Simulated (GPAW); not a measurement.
Records of electronic-structure calculations.

```json
{"subject": "A GW chain in GPAW: MgSe (Fm-3m)", "lattice_ang": [[-0.0, 2.7255, 2.7255], [2.7255, -0.0, 2.7255], [2.7255, 2.7255, -0.0]], "atoms": [["Mg", 0.0, 0.0, 0.0], ["Se", 0.5, 0.5, 0.5]], "method": "DFT, PBE, plane waves, PAW (and 1 further level or step)", "program": "GPAW 26.7.0", "settings_of_one_run": "cutoff 450 eV, GPAW PAW setups 1.2.1 data release, 4×4×4 k-mesh, nbands 138", "cost": "3 runs, 25 s in all on 4 MPI ranks of Arm Neoverse V2, shared host (the runs of this entry)", "notes": "The database entry behind the starting cell differs from later determinations by our own check (0.1 to 0.3 % short, probably kX units). The cell and positions come from the Crystallography Open Database and are kept as given unless a step says otherwise. Limits: no spin-orbit coupling. Bands and cutoff are finite, so the gap is not at the basis limit. The miss can reach some tenths of an eV and take either sign; the mesh is an error of its own. The 4×4×4 mesh is coarse for this cell, which bears on the long-range parts of exchange and screening.", "results": {"pbe_gap": "1.82 eV, indirect", "g0w0_gap_on_the_mesh": "2.92 eV", "gw_settings": "4×4×4 mesh, 128 bands, screening to 125 eV, Godby-Needs plasmon pole", "known_limits": "not at the basis limit; no spin-orbit coupling; coarse k mesh"}}
```

[Paths, hosts, dates, memory and timing lines, banners, echoed tables and standing remarks are left out of the program output.]

[Logs are printed without paths, hosts, clocks, repeated set-up lines and the standing remarks that a program may print on its own settings, such as how far it seeks lower states.]

[Runs of the session that timed out or met a known fault of the program may be left out.]

[Hosts, paths, dates, database ids (printed as entryN), source tags and the programs' standing remarks are cut or masked in the printed files.]
